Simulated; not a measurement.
# Angle-resolved view of monolayer GaS, strain +4 %, part 2 of 3

How far below the vacuum do the levels of monolayer GaS, strain +4 % lie, and where along the normal do they sit?

DFT, PBEsol, plane-wave PAW, scalar-relativistic; PAW set soft_1.

So far: The structure; The crystal that the slab is cut from; Relaxing the atoms; Bands by layer.

## 4. Bands by layer (continued)

A(k,E), total over k along the path and E. Zero: valence-band maximum.

Values in eV⁻¹, 12 rows by 16 columns, each cell a mean:
```
1.0 1.0 1.2 1.3 1.9 1.3 1.8 1.4 2.1 2.5 2.4 2.1 2.1 2.7 1.8 1.0
1.0 0.9 1.3 1.6 1.7 1.1 0.4 0.8 0.8 0.1 0.1 0.1 0.2 0.1 0.5 1.0
1.0 1.0 1.0 1.2 1.1 1.1 0.9 1.0 1.5 1.9 1.2 0.7 0.4 1.4 1.5 1.0
0.0 0.0 0.0 0.0 0.0 0.7 0.9 0.8 0.2 0.1 0.6 1.3 1.6 0.5 0.0 0.0
0.0 0.0 0.0 0.0 0.1 0.1 0.1 0.1 0.1 0.0 0.0 0.0 0.0 0.0 0.0 0.0
0.0 0.1 0.6 0.9 1.0 1.0 1.0 1.0 1.0 0.9 0.7 0.1 0.0 0.0 0.0 0.0
1.7 1.5 0.4 0.1 0.6 2.1 3.5 3.0 1.5 0.4 0.3 0.9 1.0 1.2 1.7 1.7
1.1 0.8 1.1 2.6 2.4 1.6 0.2 0.8 2.0 2.5 2.7 2.7 2.7 2.0 1.1 1.1
0.4 1.7 2.6 1.3 1.3 0.9 0.8 0.9 1.1 1.0 0.9 1.0 1.0 1.4 1.2 0.4
1.5 0.7 0.1 0.8 0.4 0.0 0.0 0.0 0.1 0.9 0.3 0.0 0.0 0.1 0.7 1.5
0.6 0.8 1.0 0.4 0.6 0.5 0.3 0.3 0.6 0.3 0.7 0.6 0.1 0.1 0.3 0.6
1.1 1.0 1.0 0.8 0.5 0.5 0.6 0.5 0.5 0.7 0.9 1.0 0.9 1.0 0.9 1.0
```
Columns: k along the path (Å⁻¹) from 0 to 2.66; rows upwards: E (eV) from -6.88 to 5.41.

A(k,E), top over k along the path and E. Zero: valence-band maximum.

Values in eV⁻¹, 12 rows by 16 columns, each cell a mean:
```
0.23 0.24 0.39 0.47 0.69 0.45 0.55 0.45 0.70 0.85 0.79 0.70 0.66 0.84 0.58 0.23
0.37 0.34 0.44 0.54 0.59 0.37 0.13 0.25 0.27 0.03 0.02 0.03 0.06 0.05 0.18 0.35
0.22 0.24 0.26 0.41 0.43 0.47 0.37 0.41 0.62 0.70 0.48 0.28 0.14 0.52 0.43 0.23
0.01 0.01 0.01 0.01 0.02 0.29 0.41 0.35 0.08 0.03 0.20 0.45 0.58 0.16 0.01 0.01
0.01 0.01 0.01 0.01 0.02 0.03 0.04 0.03 0.02 0.02 0.01 0.01 0.01 0.01 0.01 0.01
0.01 0.02 0.19 0.30 0.34 0.36 0.39 0.36 0.36 0.30 0.24 0.04 0.01 0.01 0.01 0.01
0.55 0.52 0.13 0.04 0.27 1.00 1.67 1.42 0.68 0.16 0.09 0.27 0.30 0.39 0.58 0.55
0.39 0.32 0.50 1.13 1.09 0.75 0.09 0.37 0.91 1.13 1.22 1.21 1.18 0.85 0.40 0.40
0.18 0.69 1.05 0.51 0.56 0.37 0.32 0.35 0.48 0.40 0.34 0.33 0.33 0.52 0.54 0.20
0.66 0.29 0.04 0.34 0.16 0.01 0.01 0.01 0.03 0.38 0.11 0.02 0.01 0.02 0.27 0.64
0.28 0.37 0.44 0.14 0.13 0.10 0.05 0.07 0.13 0.08 0.31 0.27 0.05 0.05 0.14 0.27
0.43 0.34 0.30 0.22 0.11 0.10 0.12 0.11 0.11 0.17 0.28 0.36 0.38 0.42 0.38 0.40
```
Columns: k along the path (Å⁻¹) from 0 to 2.66; rows upwards: E (eV) from -6.88 to 5.41.

A(k,E), middle over k along the path and E. Zero: valence-band maximum.

Values in eV⁻¹, 12 rows by 16 columns, each cell a mean:
```
0.54 0.45 0.35 0.31 0.47 0.36 0.56 0.44 0.57 0.76 0.80 0.70 0.69 0.91 0.63 0.54
0.27 0.24 0.35 0.44 0.48 0.37 0.13 0.26 0.22 0.02 0.02 0.03 0.05 0.04 0.12 0.26
0.53 0.52 0.43 0.35 0.16 0.14 0.13 0.13 0.28 0.41 0.23 0.10 0.06 0.36 0.56 0.54
0.02 0.01 0.01 0.01 0.01 0.07 0.10 0.09 0.02 0.02 0.20 0.35 0.40 0.15 0.02 0.02
0.01 0.01 0.01 0.01 0.01 0.01 0.01 0.01 0.01 0.01 0.01 0.01 0.01 0.01 0.01 0.01
0.01 0.02 0.22 0.31 0.28 0.25 0.23 0.22 0.27 0.27 0.26 0.04 0.01 0.01 0.01 0.01
0.54 0.46 0.13 0.02 0.03 0.11 0.17 0.15 0.08 0.03 0.07 0.31 0.36 0.38 0.52 0.55
0.25 0.18 0.13 0.24 0.20 0.11 0.02 0.05 0.16 0.21 0.24 0.25 0.25 0.28 0.26 0.25
0.04 0.24 0.45 0.23 0.16 0.14 0.13 0.14 0.14 0.16 0.25 0.33 0.34 0.28 0.14 0.04
0.18 0.10 0.02 0.07 0.04 0.01 0.01 0.01 0.01 0.08 0.03 0.01 0.01 0.01 0.10 0.17
0.06 0.07 0.09 0.07 0.29 0.25 0.14 0.19 0.31 0.14 0.07 0.05 0.01 0.01 0.03 0.06
0.24 0.28 0.33 0.35 0.26 0.27 0.32 0.29 0.27 0.32 0.35 0.24 0.10 0.12 0.15 0.21
```
Columns: k along the path (Å⁻¹) from 0 to 2.66; rows upwards: E (eV) from -6.88 to 5.41.

Peaks of A(k,E) at the labelled points: for each region the eleven nearest the zero at most, each over 6 % of that point's highest, and the highest may be left out; weight and spread sum the levels within three half widths or 0.3 eV, so near peaks share levels. Peaks of the spectral function, the first 40 of 80 rows:

```
point  weight on  E (eV)  A (1/eV)  weight near the peak  rms spread of levels (eV)
    K      total    -5.9     6.347                     1                          0
    K      total   -4.36     6.467                     1                          0
    K      total   -3.92     6.325                     1                          0
    K      total   -2.36     6.255                     1                          0
    K      total   -1.62     7.197                     2                      0.063
    K      total    -1.5     7.203                     2                      0.063
    K      total     2.7     6.376                     1                          0
    K      total     3.7     6.401                     1                          0
    K      total    4.92      6.32                     1                          0
    K        top    -5.9     2.841                 0.448                          0
    K        top   -4.36     2.683                 0.414                          0
    K        top   -3.92     2.874                 0.455                          0
    K        top   -2.36     2.328                 0.372                          0
    K        top   -1.62     2.932                 0.666                       0.06
    K        top    -1.5     1.835                 0.666                       0.06
    K        top     2.7      1.36                 0.213                          0
    K        top     3.7     2.273                 0.356                          0
    K        top    4.92     1.349                 0.212                          0
    K     middle    -5.9     0.542                 0.085                          0
    K     middle   -4.36     0.967                  0.15                          0
    K     middle   -3.92     0.468                 0.072                          0
    K     middle   -2.36     1.418                 0.226                          0
    K     middle    -1.5     3.443                 0.631                      0.046
    K     middle     2.7      3.47                 0.545                          0
    K     middle     3.7     1.649                 0.256                          0
    K     middle    4.92       3.5                 0.556                          0
    Γ      total   -5.96     6.141                     1                          0
    Γ      total   -3.12     6.378                     1                          0
    Γ      total   -1.42     14.27                     4                      0.064
    Γ      total    -1.3      14.4                     4                      0.064
    Γ      total   -0.14     6.184                     1                          0
    Γ      total     1.6     6.267                     1                          0
    Γ      total    2.74     6.361                     1                          0
    Γ      total    4.56     12.38                     2                          0
    Γ        top   -5.96     1.236                 0.201                          0
    Γ        top   -3.12      2.57                 0.403                          0
    Γ        top   -1.42     6.663                 1.885                      0.064
    Γ        top    -1.3     6.848                 1.885                      0.064
    Γ        top   -0.14     2.321                 0.375                          0
    Γ        top     1.6     2.746                 0.438                          0
```

The DOS has structure finer than the step of the table below, so its rows give means over 1 eV, whole bins alone (the curve runs from -16.5 to 5.44 eV). Peaks (eV: height): total -14.4: 42.5, 5.3: 7.88; S 3p -6.0: 1.53, -3.4: 2.67, -1.9: 4.27, -0.1: 1.43; Ga 4p -3.4: 1.30, 2.7: 1.47, 4.7: 2.44, 5.3: 4.10; S 3s -14.6: 1.06, -11.9: 3.10; Ga 4s -6.9: 1.36, -6.0: 1.53, 2.6: 0.859, 3.3: 0.866.

Table of DOS by E, zero at the valence-band maximum; means over each step; values in states/eV/cell:

```csv
E (eV),total,S 3p,Ga 4p,S 3s,Ga 4s,Ga 3d
-15,4.41,0.0117,0.0423,0.198,0.0104,4.14
-14,15.6,0.0349,0.0335,0.108,0.0192,15.4
-13,1.12,0.0174,0.178,0.642,0.182,0.0999
-12,2.84,0.0250,0.525,1.86,0.140,0.287
-11,0.0313,8.0e-5,0.00526,0.0223,2.4e-4,0.00337
-10,0,0,0,0,0,0
-9,0,0,0,0,0,0
-8,0,0,0,0,0,0
-7,1.04,0.362,0.0529,0.0375,0.573,0.00322
-6,1.91,0.716,0.304,0.154,0.716,0.00639
-5,0.542,0.283,0.0549,0.0417,0.155,0.00269
-4,1.23,0.738,0.330,0.0476,0.102,0.00467
-3,3.31,2.22,0.851,0.0793,0.117,0.0123
-2,3.81,3.17,0.497,0.0487,0.0529,0.0168
-1,1.37,0.785,0.436,0.0138,0.118,0.00441
0,0.791,0.563,0.125,0.00296,0.0788,0.00252
1,0.00292,5.5e-4,5.8e-4,7.6e-4,9.7e-4,0
2,0.725,0.174,0.279,0.0864,0.131,0.00123
3,2.95,0.892,0.920,0.182,0.747,0.00400
4,0.902,0.179,0.416,0.0565,0.182,5.1e-4
```

Sums over each group's atoms; a table of it gives point samples, which can step over narrow peaks. Table of DOS of the group by E, zero at the valence-band maximum; 7 of 10 lines; values in states/eV:

| E (eV) | layer 1: S 3p | other layers: S 3p | layer 2: Ga 4p | layer 3: Ga 4p | layer 1: S 3s | other layers: S 3s | layer 2: Ga 4s |
| --- | --- | --- | --- | --- | --- | --- | --- |
| -16 | 0 | 0 | 0 | 0 | 0 | 0 | 0 |
| -15 | 7.1e-5 | 7.1e-5 | 3.7e-4 | 3.7e-4 | 0.00199 | 0.00199 | 6.0e-5 |
| -14 | 0.00625 | 0.00625 | 0.00443 | 0.00443 | 0.00832 | 0.00832 | 0.00759 |
| -13 | 0.00860 | 0.00860 | 0.0905 | 0.0905 | 0.333 | 0.333 | 0.105 |
| -12 | 0.0163 | 0.0163 | 0.351 | 0.351 | 1.24 | 1.24 | 0.0889 |
| -11 | 0 | 0 | 0 | 0 | 0 | 0 | 0 |
| -10 | 0 | 0 | 0 | 0 | 0 | 0 | 0 |
| -9 | 0 | 0 | 0 | 0 | 0 | 0 | 0 |
| -8 | 0 | 0 | 0 | 0 | 0 | 0 | 0 |
| -7 | 0.326 | 0.326 | 0.0432 | 0.0432 | 0.0153 | 0.0153 | 0.510 |
| -6 | 0.637 | 0.637 | 0.334 | 0.334 | 0.150 | 0.150 | 0.642 |
| -5 | 0.0647 | 0.0647 | 0.0117 | 0.0117 | 0.0106 | 0.0106 | 0.0340 |
| -4 | 0.304 | 0.304 | 0.0940 | 0.0940 | 0.0386 | 0.0386 | 0.0863 |
| -3 | 0.651 | 0.651 | 0.250 | 0.250 | 0.0210 | 0.0210 | 0.0333 |
| -2 | 1.72 | 1.72 | 0.231 | 0.231 | 0.0290 | 0.0290 | 0.0343 |
| -1 | 0.346 | 0.346 | 0.231 | 0.231 | 0.00864 | 0.00864 | 0.0655 |
| 0 | 0.560 | 0.560 | 0.0900 | 0.0900 | 0.00157 | 0.00157 | 0.0736 |
| 1 | 0 | 0 | 0 | 0 | 0 | 0 | 0 |
| 2 | 0.0716 | 0.0716 | 0.107 | 0.107 | 0.0515 | 0.0515 | 0.0604 |
| 3 | 0.473 | 0.473 | 0.485 | 0.485 | 0.102 | 0.102 | 0.350 |
| 4 | 0.00983 | 0.00983 | 0.100 | 0.100 | 0.0111 | 0.0111 | 0.00243 |
| 5 | 0.291 | 0.291 | 0.934 | 0.934 | 0.0814 | 0.0814 | 0.122 |

Simulated valence spectra by photon energy, shown to 13 eV, since a deeper line would dwarf them at some energies; the 100 % can be that line's tail at the edge; this run's widths, added to any smearing of the DOS itself: Gaussian 0.35 eV, Lorentzian 0.2 eV. Table of intensity by binding energy, zero at the valence-band maximum; values in % of the maximum within 13 eV:

| binding energy (eV) | 21.2 eV | 40.8 eV | 1486.7 eV | 8047.8 eV |
| --- | --- | --- | --- | --- |
| -1.0 | 1.28 | 1.21 | 0.731 | 0.448 |
| -0.5 | 3.42 | 2.91 | 1.66 | 1.12 |
| 0.0 | 22.3 | 17.9 | 9.84 | 7.20 |
| 0.5 | 23.0 | 18.6 | 10.9 | 8.41 |
| 1.0 | 28.7 | 22.9 | 14.1 | 10.8 |
| 1.5 | 58.2 | 45.5 | 23.1 | 12.1 |
| 2.0 | 99.7 | 77.5 | 36.8 | 16.1 |
| 2.5 | 87.7 | 67.9 | 34.0 | 15.8 |
| 3.0 | 63.3 | 50.3 | 27.7 | 16.4 |
| 3.5 | 59.0 | 48.2 | 28.5 | 19.8 |
| 4.0 | 24.7 | 21.6 | 13.8 | 11.6 |
| 4.5 | 11.4 | 11.5 | 8.23 | 8.69 |
| 5.0 | 10.3 | 11.4 | 8.95 | 11.0 |
| 5.5 | 17.3 | 19.3 | 16.4 | 22.3 |
| 6.0 | 29.4 | 37.0 | 35.2 | 52.3 |
| 6.5 | 14.4 | 21.0 | 21.8 | 35.5 |
| 7.0 | 14.2 | 19.5 | 20.6 | 35.3 |
| 7.5 | 2.13 | 3.62 | 3.52 | 4.71 |
| 8.0 | 0.799 | 2.08 | 1.88 | 1.63 |
| 8.5 | 0.507 | 1.95 | 1.74 | 1.13 |
| 9.0 | 0.370 | 2.11 | 1.88 | 1.02 |
| 9.5 | 0.289 | 2.48 | 2.22 | 1.11 |
| 10.0 | 0.235 | 3.14 | 2.85 | 1.43 |
| 10.5 | 0.196 | 4.41 | 4.05 | 2.23 |
| 11.0 | - | 7.95 | 7.51 | 5.17 |
| 11.5 | - | 42.1 | 41.6 | 39.6 |
| 12.0 | - | 97.4 | 97.5 | 97.3 |
| 12.5 | - | 66.5 | 66.5 | 62.8 |

Maxima picked by a test of local sharpness, so broad peaks and shoulders can be missing; peaks within 0.45 eV of a curve's cut are left out. Valence peaks, by row:

```csv
photon energy (eV),binding energy (eV),height (% of the maximum within 13 eV),main shell,its share (%)
21.2,6.832,16.93,S 3p,93.84
21.2,5.932,31.01,S 3p,86.63
21.2,3.282,67.25,S 3p,87.98
21.2,1.982,100,S 3p,95.28
21.2,0.182,26.49,S 3p,92.75
40.8,14.33,1487,Ga 3d,99.16
40.8,11.93,100,S 3s,69.87
40.8,6.832,23.61,S 3p,50.46
40.8,5.932,38.34,S 3p,52.55
40.8,3.282,54.73,S 3p,81.06
40.8,1.982,77.78,S 3p,91.86
40.8,0.182,21.24,S 3p,86.73
1487,14.33,1297,Ga 3d,99.04
1487,11.93,100,S 3s,70.78
1487,6.832,24.95,Ga 4s,66.04
1487,5.932,36.07,Ga 4s,48.36
1487,3.332,32.02,S 3p,55.68
1487,1.982,36.92,S 3p,78.26
1487,0.182,11.85,S 3p,62.89
8048,14.38,170.2,Ga 3d,89.68
8048,11.93,100,S 3s,87.68
8048,6.832,42.76,Ga 4s,89.38
8048,5.982,53.38,Ga 4s,76.13
8048,3.332,22,Ga 4s,36.33
8048,1.982,16.15,S 3p,48.07
8048,0.232,8.825,Ga 4s,60.53
```

The planar mean, electrostatic potential oscillates, so the rows of the table below give means over windows of 1 Å about each position, cut where the curve ends. Its maxima inside the range that stand out by 2 % of the span (Å: eV): 8.7: 1.96, 9.9: 2.80, 10.9: 1.96. Its minima: 7.9: -7.58, 9.2: 0.468, 10.5: 0.468, 11.8: -7.58.

From the valence-band maximum. Planar mean, electrostatic potential against z; means over each step:

z (Å), planar mean, electrostatic potential (eV) and a bar from the least value:
```
        0       6.03 ##############################
        1       6.03 ##############################
        2       6.03 ##############################
        3       6.03 ##############################
        4       6.03 ##############################
        5       6.01 ##############################
        6       5.62 #############################
        7      -0.23 ##############
        8      -4.87 ##
        9       1.19 ##################
       10       1.86 ###################
       11       0.33 ################
       12      -5.81 
       13       3.08 #######################
       14       5.89 ##############################
       15       6.02 ##############################
       16       6.03 ##############################
       17       6.03 ##############################
       18       6.03 ##############################
       19       6.03 ##############################
```

Measured cost: 8.7 s on 4 threads of Arm Neoverse V2, shared host (SCF, states at listed k-points and DOS, PBEsol, GaS, 4 atoms, k-mesh 12×12×1, cutoff 420 eV).

[end of part 2 of 3]

[Logs are printed without paths, hosts, clocks, repeated set-up lines and the standing remarks that a program may print on its own settings, such as how far it seeks lower states.]

[Hosts, paths, dates, database ids (printed as entryN), source tags and the programs' standing remarks are cut or masked in the printed files.]

[Maps of the electrostatic potential energy from the program leave out the sawtooth potential of an applied field or a dipole correction, so their vacuum need not be flat; work functions include it.]
